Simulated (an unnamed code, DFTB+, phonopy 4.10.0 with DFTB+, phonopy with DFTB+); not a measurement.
# SnS (F-43m): a ladder of cost for phonons, part 3 of 4

Aim: how near do cheap force models come to DFT for the phonons of SnS (F-43m)?

unnamed code; DFT PBEsol, scalar-relativistic, plane waves, PAW (first level; the others are named where they enter).

So far, highest frequency (cm⁻¹): step 6 (reference phonons by linear response, PBEsol) 198; step 8 (from forces to phonons, DFTB+ GFN1-xTB) 272.

**10. The level's own cell, DFTB+ GFN1-xTB**

Level of this step: GFN1-xTB tight binding, periodic (DFTB+).

A level has its own equilibrium cell, which is sought here; levels that aren't relaxed below take the first one's cell. 

File relax.py:

```python
import os
import numpy as np
from ase.io import read, write
from ase.units import Rydberg
from ase.calculators.dftb import Dftb
from ase.constraints import FixSymmetry
from ase.optimize import BFGS
from ase.filters import FrechetCellFilter

def calculator(label):
    return Dftb(label=label, directory=label, kpts={'size': (12, 12, 12), 'gamma': True}, Hamiltonian_='xTB', Hamiltonian_Method='GFN1-xTB', Hamiltonian_SCCTolerance=1e-8, Hamiltonian_MaxSCCIterations=200, Hamiltonian_Filling='Fermi { Temperature [K] = 1160 }', Hamiltonian_Mixer='Broyden { MixingParameter = 0.1 }')

atoms = read('POSCAR')
atoms.set_constraint(FixSymmetry(atoms))
atoms.calc = calculator('relax')
opt = BFGS(FrechetCellFilter(atoms), trajectory='relax.traj')
if not opt.run(fmax=0.002, steps=60):
    raise RuntimeError('relaxation not converged')
print('cell', atoms.cell.cellpar().round(4), 'volume per atom', round(atoms.get_volume() / len(atoms), 4))
atoms.set_constraint()
if not os.environ.get('OMPI_COMM_WORLD_RANK', '0').strip('0'):
    write('POSCAR_relaxed', atoms, format='vasp', direct=True, parallel=False)
```

File POSCAR:

```
Sn S 
 1.0000000000000000
    -3.2095555965586069   -0.0000000000000000    3.2095555965586069
     0.0000000000000000    3.2095555965586069    3.2095555965586069
    -3.2095555965586069    3.2095555965586069   -0.0000000000000000
 Sn  S  
   1   1
Direct
  0.0000000000000000 -0.0000000000000000  0.0000000000000000
  0.7499999999999999  0.7499999999999999  0.7499999999999999
```

The run is started by

```console
$ OMP_NUM_THREADS=2 python relax.py
```

What it wrote:

```text
[clock times left out]
Step          Energy          fmax
BFGS:    0     -172.047108        1.583119
BFGS:    1     -172.142110        1.178732
BFGS:    2     -172.207485        0.543923
BFGS:    3     -172.224741        0.016697
BFGS:    4     -172.224738        0.001136
cell [ 4.3893  4.3893  4.3893 60.     60.     60.    ] volume per atom 29.8983
```

Step by step:

| step | energy less that of the first step (eV) | volume (Å³) |
| --- | --- | --- |
| 1 | 0.0000 | 66.12 |
| 2 | -0.0950 | 63.92 |
| 3 | -0.1604 | 57.90 |
| 4 | -0.1776 | 59.74 |
| 5 | -0.1776 | 59.80 |

| conventional cell, symmetrised | before | after | change |
| --- | --- | --- | --- |
| a (Å) | 6.419 | 6.207 | -3.3 % |
| b (Å) | 6.419 | 6.207 | -3.3 % |
| c (Å) | 6.419 | 6.207 | -3.3 % |
| volume (Å³/atom) | 33.06 | 29.90 | -9.6 % |

The relaxed structure:

```xyz
2
Lattice="-3.1037 0.0000 3.1037 0.0000 3.1037 3.1037 -3.1037 3.1037 0.0000" Properties=species:S:1:pos:R:3 pbc="T T T"
Sn    0.0000    0.0000    0.0000
S    -4.6556    4.6556    4.6556
```

Numbers from this step:

```
volume per atom : 29.90 Å³
```

Its volume is 9.6 % below that of the first level.

**11. Displaced cells, DFTB+ GFN1-xTB (own cell)**

File forces.py:

```python
import os
import numpy as np
from ase.io import read, write
from ase.units import Rydberg
from ase.calculators.dftb import Dftb
from glob import glob

def calculator(label):
    return Dftb(label=label, directory=label, kpts={'size': (4, 4, 4), 'gamma': True}, Hamiltonian_='xTB', Hamiltonian_Method='GFN1-xTB', Hamiltonian_SCCTolerance=1e-8, Hamiltonian_MaxSCCIterations=200, Hamiltonian_Filling='Fermi { Temperature [K] = 1160 }', Hamiltonian_Mixer='Broyden { MixingParameter = 0.1 }')

forces = []
for name in sorted(glob('POSCAR-*')):
    atoms = read(name, format='vasp')
    atoms.calc = calculator(name.replace('POSCAR', 'disp'))
    forces.append(atoms.get_forces())
    print(name, 'energy', round(atoms.get_potential_energy(), 6), 'eV  largest force', round(float(abs(forces[-1]).max()), 5), 'eV/A', flush=True)
np.save('forces.npy', np.array(forces))
```

File POSCAR:

```
Sn S 
 1.0000000000000000
    -3.1037165999999989    0.0000000000000000    3.1037165999999989
     0.0000000000000000    3.1037165999999994    3.1037165999999989
    -3.1037165999999989    3.1037165999999989    0.0000000000000000
 Sn  S  
   1   1
Direct
 -0.0000000000000000  0.0000000000000000 -0.0000000000000000
  0.7500000000000002  0.7500000000000002  0.7499999999999998
```

File displace.py:

```python
import phonopy
from phonopy.interface.calculator import read_crystal_structure, write_supercells_with_displacements
cell, info = read_crystal_structure('POSCAR', interface_mode='vasp')
ph = phonopy.Phonopy(cell, supercell_matrix=[3, 3, 3], primitive_matrix='P')
ph.generate_displacements(distance=0.02)
write_supercells_with_displacements('vasp', ph.supercell, ph.supercells_with_displacements)
ph.save('phonopy_disp.yaml')
print(len(ph.supercells_with_displacements), 'displaced supercells of', len(ph.supercell), 'atoms')
```

The run is started by

```console
$ python displace.py
$ OMP_NUM_THREADS=2 python forces.py
```

What it wrote:

```text
POSCAR-001 energy -4650.066389 eV  largest force 0.10873 eV/A
POSCAR-002 energy -4650.066713 eV  largest force 0.08575 eV/A
```

The largest force components lie between 0.086 and 0.11 eV/Å.

**12. From forces to phonons, DFTB+ GFN1-xTB (own cell)**

File phonons.py:

```python
import numpy as np
import phonopy

ph = phonopy.load('phonopy_disp.yaml', produce_fc=False, is_nac=False)
f = np.load('forces.npy')
ph.forces = f - f.mean(axis=1, keepdims=True)
ph.produce_force_constants()
ph.symmetrize_force_constants()
ph.run_mesh([3, 3, 3], is_gamma_center=True)
m = ph.get_mesh_dict()
for q, w, x in zip(m['qpoints'], m['weights'], m['frequencies']):
    print('q', np.round(q, 4), 'weight', w, 'THz', np.round(x, 3))
ph.run_mesh([15, 15, 15], is_gamma_center=True)
ph.run_thermal_properties(temperatures=[100, 300], cutoff_frequency=0.05)
for t, F, S, C in zip(*ph.thermal_properties.thermal_properties):
    print(f'T {t:.0f} K  F {F:.3f} kJ/mol  S {S:.3f} J/K/mol  Cv {C:.3f} J/K/mol')
```

The run is started by

```console
$ python phonons.py
```

What it wrote:

```text
<dir> DeprecationWarning: get_mesh_dict() is deprecated. Use the mesh property to access the Mesh result object; its qpoints, weights, frequencies, eigenvectors, and group_velocities attributes replace the dict keys.
  m = ph.get_mesh_dict()
q [0. 0. 0.] weight 1 THz [-0.    -0.     0.     7.498  7.498  7.498]
q [0.3333 0.     0.    ] weight 8 THz [1.804 1.804 3.615 6.968 6.968 8.971]
q [0.3333 0.3333 0.    ] weight 6 THz [1.727 1.727 4.224 6.061 6.061 9.278]
q [-0.3333  0.3333  0.    ] weight 12 THz [-1.389  2.195  4.492  5.81   6.188  9.301]
T 100 K  F 4.342 kJ/mol  S 29.483 J/K/mol  Cv 30.254 J/K/mol
T 300 K  F -6.363 kJ/mol  S 72.423 J/K/mol  Cv 44.911 J/K/mol
```

Worked out from the results:

| Quantity | Value |
| --- | --- |
| share of modes beyond 3i cm⁻¹ on the dense interpolated mesh | 0.0373 |
| lowest frequency on the path | -46.49 cm⁻¹ |
| highest optical zone-centre mode (no LO-TO term) | 250.1 cm⁻¹ |
| lowest optical zone-centre mode | 250.1 cm⁻¹ |
| lowest mode on the q mesh (acoustic ones at the zone centre apart) | -46.33 cm⁻¹ |

No LO-TO term; unit eigenvectors of the mass-weighted matrix. Modes at Γ, with each element's share of the kinetic energy:

| mode | frequency (cm⁻¹) | symmetry | Sn % | S % |
| --- | --- | --- | --- | --- |
| 1 | 0.0 | T2 | 79 | 21 |
| 2 | 0.0 | T2 | 79 | 21 |
| 3 | 0.0 | T2 | 79 | 21 |
| 4 | 250.1 | T2 | 21 | 79 |
| 5 | 250.1 | T2 | 21 | 79 |
| 6 | 250.1 | T2 | 21 | 79 |

Frequencies (cm⁻¹) at each irreducible wavevector; negative means imaginary. Frequencies by wavevector:

| q (fractions) | star | mode 1 | mode 2 | mode 3 | mode 4 | mode 5 | mode 6 |
| --- | --- | --- | --- | --- | --- | --- | --- |
| 0 0 0 | 1 | 0 | 0 | 0 | 250.1 | 250.1 | 250.1 |
| 0.3333 0 0 | 8 | 60.18 | 60.18 | 120.6 | 232.4 | 232.4 | 299.2 |
| 0.3333 0.3333 0 | 6 | 57.61 | 57.61 | 140.9 | 202.2 | 202.2 | 309.5 |
| -0.3333 0.3333 0 | 12 | -46.33 | 73.21 | 149.8 | 193.8 | 206.4 | 310.2 |

Phonopy, no LO-TO term. The phonon branches at the labelled points (cm⁻¹):

| point | branch 1 | branch 2 | branch 3 | branch 4 | branch 5 | branch 6 |
| --- | --- | --- | --- | --- | --- | --- |
| Γ | 0 | 0 | 0 | 250 | 250 | 250 |
| halfway | 39 | 39 | 121 | 226 | 226 | 296 |
| X | 75 | 75 | 155 | 166 | 166 | 317 |
| halfway | 52 | 76 | 153 | 173 | 173 | 316 |
| U | -38 | 76 | 152 | 185 | 192 | 314 |
| jump to K | -38 | 76 | 152 | 185 | 192 | 314 |
| halfway | 17 | 47 | 124 | 231 | 240 | 291 |
| Γ | 0 | 0 | 0 | 250 | 250 | 250 |
| halfway | 42 | 42 | 100 | 241 | 241 | 287 |
| L | 79 | 79 | 138 | 221 | 221 | 308 |
| halfway | 25 | 72 | 147 | 206 | 211 | 309 |
| W | 23 | 25 | 153 | 188 | 190 | 314 |
| halfway | 54 | 56 | 153 | 177 | 179 | 316 |
| X | 75 | 75 | 155 | 166 | 166 | 317 |

The phonon branches as a text plot (rows in cm⁻¹):

```
    310 |       **************                 ******************
    294 |      *              ***            **
    279 |    **                  **        **
    264 |  **                      **    **
    249 |*****                   ***********
    234 |     **              ****          ****
    219 |       *           ****                *******
    203 |        *        ****                       ****
    188 |         *      ***                           *******
    173 |          ** ***                                    ****
    158 |          *******                              *********
    143 |        **       *****                  *******
    128 |      **              **             ***
    113 |     *                  *           *
     97 |    *                    *         *
     82 |            *****                 *     ****
     67 |   *     *** *   *****    *      *   ***  *****      ***
     52 |  *    **     *       **   *    *   *          **   *
     37 |      *        *        **     *  **        *      *
     22 | *  **                **  ****  **           *   **
      7 |*  *                    *   ****
     -9 | **                  *   *****
    -24 |                                              ***
    -39 |                *****
         Γ           X  U|K            Γ         L        W     X
```

The phonon density of states has structure finer than the step of the table below, so its rows give means over 20 cm⁻¹, whole bins alone (the curve runs from -56.3 to 336 cm⁻¹). Peaks (cm⁻¹: height): S 69.6: 0.0120, 220.3: 0.0288, 309.3: 0.0539; Sn 72.1: 0.0310, 148.7: 0.0476, 195.6: 0.0115.

Phonopy on the run's constants, 15x15x15 mesh, Gaussian sigma 2.8 cm-1. The phonon density of states by wavenumber; means over each step; values in 1/cm⁻¹/cell:

| wavenumber (cm⁻¹) | S | Sn |
| --- | --- | --- |
| -40 | 0.00199 | 0.00260 |
| -20 | 0.00230 | 0.00342 |
| 0 | 8.6e-4 | 0.00202 |
| 20 | 0.00483 | 0.0104 |
| 40 | 0.00683 | 0.0165 |
| 60 | 0.00959 | 0.0240 |
| 80 | 0.00436 | 0.0125 |
| 100 | 3.3e-4 | 0.00231 |
| 120 | 5.8e-4 | 0.00580 |
| 140 | 0.00116 | 0.0266 |
| 160 | 5.7e-4 | 0.0112 |
| 180 | 0.00821 | 0.00565 |
| 200 | 0.0201 | 0.0107 |
| 220 | 0.0256 | 0.00919 |
| 240 | 0.0146 | 0.00448 |
| 260 | 0.00165 | 4.0e-4 |
| 280 | 0.00398 | 5.8e-4 |
| 300 | 0.0260 | 0.00145 |
| 320 | 0.0165 | 2.5e-4 |

The thermal lines of the log leave the imaginary modes out and are not taken as results.

The highest mode goes from 198 cm⁻¹ in the first level to 317 cm⁻¹, in a cell 9.6 % smaller.

**13. Side by side: unnamed-code PBEsol and DFTB+ GFN1-xTB (own cell)**

Modes are paired by rank here, not by symmetry.

Numbers from this step:

| Quantity | Value |
| --- | --- |
| root-mean-square difference | 103.3 cm⁻¹ |
| largest difference | 156.8 cm⁻¹ |
| root-mean-square difference on the path | 107.7 cm⁻¹ |
| largest difference on the path | 212 cm⁻¹ |

The 12 of 21 modes that differ most. Frequencies side by side:

| q (reciprocal lattice) | mode | unnamed-code PBEsol (cm⁻¹) | DFTB+ GFN1-xTB (own cell) (cm⁻¹) |
| --- | --- | --- | --- |
| 0 0 0 | 4 | 152.3 | 250.1 |
| 0 0 0 | 5 | 152.3 | 250.1 |
| 0 0 0 | 6 | 152.3 | 250.1 |
| 0 0 0.3333 | 4 | 138 | 232.4 |
| 0 0 0.3333 | 6 | 186.2 | 299.2 |
| 0 0.3333 0.3333 | 1 | -99.22 | 57.61 |
| 0 0.3333 0.3333 | 2 | -99.22 | 57.61 |
| 0 0.3333 0.3333 | 4 | 90.2 | 202.2 |
| 0 0.3333 0.3333 | 5 | 94.5 | 202.2 |
| 0 0.3333 0.3333 | 6 | 198 | 309.5 |
| 0 0.3333 -0.3333 | 2 | -63.32 | 73.21 |
| 0 0.3333 -0.3333 | 6 | 184.8 | 310.2 |

Lines: unnamed-code PBEsol. Phonon branches along the path, in cm⁻¹:

| point | branch 1 | branch 2 | branch 3 | branch 4 | branch 5 | branch 6 |
| --- | --- | --- | --- | --- | --- | --- |
| Γ | 0 | 0 | 0 | 152 | 152 | 152 |
| halfway | -70 | -70 | 76 | 115 | 115 | 193 |
| X | -137 | -137 | 74 | 74 | 114 | 193 |
| halfway | -131 | -124 | 76 | 76 | 115 | 191 |
| U | -114 | -88 | 81 | 86 | 115 | 187 |
| K | -114 | -88 | 81 | 86 | 115 | 187 |
| halfway | -62 | -33 | 71 | 127 | 143 | 183 |
| Γ | 0 | 0 | 0 | 152 | 152 | 152 |
| halfway | -33 | -33 | 47 | 143 | 143 | 180 |
| L | 9 | 9 | 111 | 133 | 133 | 182 |
| halfway | -71 | -47 | 95 | 108 | 114 | 186 |
| W | -110 | -90 | 81 | 85 | 116 | 185 |
| halfway | -124 | -116 | 76 | 78 | 115 | 190 |
| X | -137 | -137 | 74 | 74 | 114 | 193 |

The same for DFTB+ GFN1-xTB (own cell):

| point | branch 1 | branch 2 | branch 3 | branch 4 | branch 5 | branch 6 |
| --- | --- | --- | --- | --- | --- | --- |
| Γ | 0 | 0 | 0 | 250 | 250 | 250 |
| X | 75 | 75 | 155 | 166 | 166 | 317 |
| U | -38 | 76 | 152 | 185 | 192 | 314 |
| K | -38 | 76 | 152 | 185 | 192 | 314 |
| Γ | 0 | 0 | 0 | 250 | 250 | 250 |
| L | 79 | 79 | 138 | 221 | 221 | 308 |
| W | 23 | 25 | 153 | 188 | 190 | 314 |
| X | 75 | 75 | 155 | 166 | 166 | 317 |

The first set of phonon branches as a text plot (rows in cm⁻¹):

```
    308 |
    289 |
    270 |
    251 |
    232 |
    213 |
    194 |     **************                  ***    ************
    175 |   **              ********      ****   ****
    156 |***                      *********
    137 |   **                ******       *********
    118 |     **    *************                ****************
    100 |       ****      ** **                 *   ****
     81 |      ** ***********  *              **       **********
     62 |    **                 **           *
     43 |   *                     *        **
     24 |  *                       **    **
      5 |**                          ****        **
    -14 | *                        **** **      *  **
    -33 |  **                 *******     ******    **
    -52 |    **             **   **                  **
    -71 |      *          ** ****                     ***
    -90 |       *        *  *                          * ****
   -109 |        **     ****                            ******
   -128 |          ******                                    ****
         Γ           X   K             Γ         L        W     X
```

Differences on the mesh leave out the acoustic modes at Γ and count each listed wavevector once.

The largest difference on the solved modes is 156.8 cm⁻¹, 79 % of the first level's highest frequency, between 99i and 58 cm⁻¹ as paired by rank.

**14. Displaced cells, DFTB+ GFN2-xTB**

Extended tight binding keeps a minimal basis and fitted matrix elements, to save cost against DFT; its parameters were fitted to molecules.

This step: GFN2-xTB tight binding, periodic (DFTB+ 25.1).

forces.py, as its differences from that of step 11:

```diff
@@ -8,3 +8,3 @@
 def calculator(label):
-    return Dftb(label=label, directory=label, kpts={'size': (4, 4, 4), 'gamma': True}, Hamiltonian_='xTB', Hamiltonian_Method='GFN1-xTB', Hamiltonian_SCCTolerance=1e-8, Hamiltonian_MaxSCCIterations=200, Hamiltonian_Filling='Fermi { Temperature [K] = 1160 }', Hamiltonian_Mixer='Broyden { MixingParameter = 0.1 }')
+    return Dftb(label=label, directory=label, kpts={'size': (4, 4, 4), 'gamma': True}, Hamiltonian_='xTB', Hamiltonian_Method='GFN2-xTB', Hamiltonian_SCCTolerance=1e-8, Hamiltonian_MaxSCCIterations=200, Hamiltonian_Filling='Fermi { Temperature [K] = 1160 }', Hamiltonian_Mixer='Broyden { MixingParameter = 0.1 }')
```

File POSCAR:

```
Sn S 
 1.0000000000000000
    -3.2095555965586069   -0.0000000000000000    3.2095555965586069
     0.0000000000000000    3.2095555965586069    3.2095555965586069
    -3.2095555965586069    3.2095555965586069   -0.0000000000000000
 Sn  S  
   1   1
Direct
  0.0000000000000000 -0.0000000000000000  0.0000000000000000
  0.7499999999999999  0.7499999999999999  0.7499999999999999
```

displace.py is that of step 11.

The run is started by

```console
$ python displace.py
$ OMP_NUM_THREADS=2 python forces.py
```

What it wrote:

```text
POSCAR-001 energy -4041.930974 eV  largest force 0.04665 eV/A
```

The run was cut off at its time limit.

The time allotted to this level ran out, so this level gives no phonons.

**15. Forces on displaced supercells, DFTB+ IPEA1-xTB**

Extended tight binding keeps a minimal basis and fitted matrix elements, to save cost against DFT; its parameters were fitted to molecules.

This step: IPEA1-xTB tight binding, periodic (DFTB+ 25.1).

forces.py, as its differences from that of step 14:

```diff
@@ -8,3 +8,3 @@
 def calculator(label):
-    return Dftb(label=label, directory=label, kpts={'size': (4, 4, 4), 'gamma': True}, Hamiltonian_='xTB', Hamiltonian_Method='GFN2-xTB', Hamiltonian_SCCTolerance=1e-8, Hamiltonian_MaxSCCIterations=200, Hamiltonian_Filling='Fermi { Temperature [K] = 1160 }', Hamiltonian_Mixer='Broyden { MixingParameter = 0.1 }')
+    return Dftb(label=label, directory=label, kpts={'size': (4, 4, 4), 'gamma': True}, Hamiltonian_='xTB', Hamiltonian_Method='IPEA1-xTB', Hamiltonian_SCCTolerance=1e-8, Hamiltonian_MaxSCCIterations=200, Hamiltonian_Filling='Fermi { Temperature [K] = 1160 }', Hamiltonian_Mixer='Broyden { MixingParameter = 0.1 }')
```

POSCAR is that of step 14.

displace.py is that of step 14.

What it wrote:

```text
POSCAR-001 energy -4724.031505 eV  largest force 0.10589 eV/A
POSCAR-002 energy -4724.03168 eV  largest force 0.0931 eV/A
```

Hardware: 2 threads.

The largest force components lie between 0.093 and 0.11 eV/Å.

**16. Force constants by phonopy, DFTB+ IPEA1-xTB**

phonons.py is that of step 12.

The run is started by

```console
$ python phonons.py
```

What it wrote:

```text
<dir> DeprecationWarning: get_mesh_dict() is deprecated. Use the mesh property to access the Mesh result object; its qpoints, weights, frequencies, eigenvectors, and group_velocities attributes replace the dict keys.
  m = ph.get_mesh_dict()
q [0. 0. 0.] weight 1 THz [-0.     0.     0.     7.545  7.545  7.545]
q [0.3333 0.     0.    ] weight 8 THz [-1.053 -1.053  2.632  7.638  7.638  9.18 ]
q [0.3333 0.3333 0.    ] weight 6 THz [-2.044 -2.044  3.17   7.361  7.361  9.51 ]
q [-0.3333  0.3333  0.    ] weight 12 THz [-1.701 -0.928  3.924  7.099  7.527  8.512]
T 100 K  F 5.077 kJ/mol  S 8.881 J/K/mol  Cv 15.189 J/K/mol
T 300 K  F 0.466 kJ/mol  S 35.120 J/K/mol  Cv 29.894 J/K/mol
```

Worked out from the results:

```yaml
share_of_modes_beyond_3i_cm_minus1_on_the_dense_interpolated_mesh: 0.3332
lowest_frequency_on_the_path: -76.70 cm⁻¹
highest_optical_zone_centre_mode_no_lo_to_term: 251.7 cm⁻¹
lowest_optical_zone_centre_mode: 251.7 cm⁻¹
lowest_mode_on_the_q_mesh_acoustic_ones_at_the_zone_centre_apart: -68.18 cm⁻¹
```

No LO-TO term; unit eigenvectors of the mass-weighted matrix. Modes at Γ, with each element's share of the kinetic energy:

| mode | frequency (cm⁻¹) | symmetry | Sn % | S % |
| --- | --- | --- | --- | --- |
| 1 | 0.0 | T2 | 79 | 21 |
| 2 | 0.0 | T2 | 79 | 21 |
| 3 | 0.0 | T2 | 79 | 21 |
| 4 | 251.7 | T2 | 21 | 79 |
| 5 | 251.7 | T2 | 21 | 79 |
| 6 | 251.7 | T2 | 21 | 79 |

[end of part 3 of 4]

[Host names and launcher messages were left out of these logs when they were recorded.]

[Logs are printed without paths, hosts, clocks, repeated set-up lines and the standing remarks that a program may print on its own settings, such as how far it seeks lower states.]

[Hosts, paths, dates, database ids (printed as entryN), source tags and the programs' standing remarks are cut or masked in the printed files.]
